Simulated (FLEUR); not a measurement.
# Calculated records

**EuS: parallel and opposed starts**

Symmetry: Fm-3m, No. 225, cubic system. Conventional cell: a = 5.957 Å, b = 5.957 Å, c = 5.957 Å, α = 90.00°, β = 90.00°, γ = 90.00°. Nearest to Eu lie 6 S at 2.98 Å. Nearest to S lie 6 Eu at 2.98 Å. Farther neighbours and most contacts between anions are not listed.

```
Eu S
1.0
     0.00000    2.97850    2.97850
     2.97850    0.00000    2.97850
     2.97850    2.97850    0.00000
Eu S
1 1
Direct
  0.00000 0.00000 0.00000
  0.50000 0.50000 0.50000
```

| Quantity | Value |
| --- | --- |
| method | LDA (VWN) with U = 6.7 eV, J = 0.7 eV on Eu f; all-electron FLAPW, Dirac cores, scalar-relativistic bands (and 1 further level or step) |
| program | FLEUR MaX-R8.1 |
| settings of one run | kmax 3.6 1/bohr, gmax 10.8 1/bohr, muffin tin radii Eu: 2.8, S: 2.17 bohr, lmax Eu: [10, 8], S: [8, 6], hist occupations, smearing width 0.03 eV, mixer Anderson, mixing 0.05, max iterations 130, stop 0.0001 me/bohr³, collinear spin, 6×6×6 k-mesh, double counting FLL, mesh matched on, seeded occupations whole cubic f orbitals, Hund's first rule, starting moments 7 0 μB |
| cost | 5 runs, 1.7 min in all on 4 MPI ranks of Intel Xeon 6975P-C (Granite Rapids), shared host (the runs of this entry) |
| notes | The database entry behind the starting cell differs from later determinations by our own check (0.1 to 0.3 % short, probably kX units). The run is spin-polarised, with a total moment of 7.00 μB a cell. This is the lowest of 3 finished starts, no proof of the ground state. |
| lowest state found | ferromagnetic (initial ferro +) |
| largest site spin moment | 6.94 μB |
| next finished state | antiferromagnetic, 2.18 meV a seeded atom higher |
| orbital moment on the atom of largest spin, along its spin (spin–orbit run) | -0.0126 μB |
| spin plus orbital moment | Eu 6.92 μB |

The lowest state found is ferromagnetic, reached from the start ferro +, with moments up to 6.94 μB. The two lowest states lie so close that the mesh, the functional or spin–orbit coupling could swap them.

[Logs and program files are shortened in this print: banners, set-up blocks, solver, clock and traceback lines can be left out without a mark of their own.]

[Logs are printed without paths, hosts, clocks, repeated set-up lines and the standing remarks that a program may print on its own settings, such as how far it seeks lower states.]

[Hosts, paths, dates, database ids (printed as entryN), source tags and the programs' standing remarks are cut or masked in the printed files.]

[Where a cell is said to come from a database of computed structures, the database is the Materials Project.]
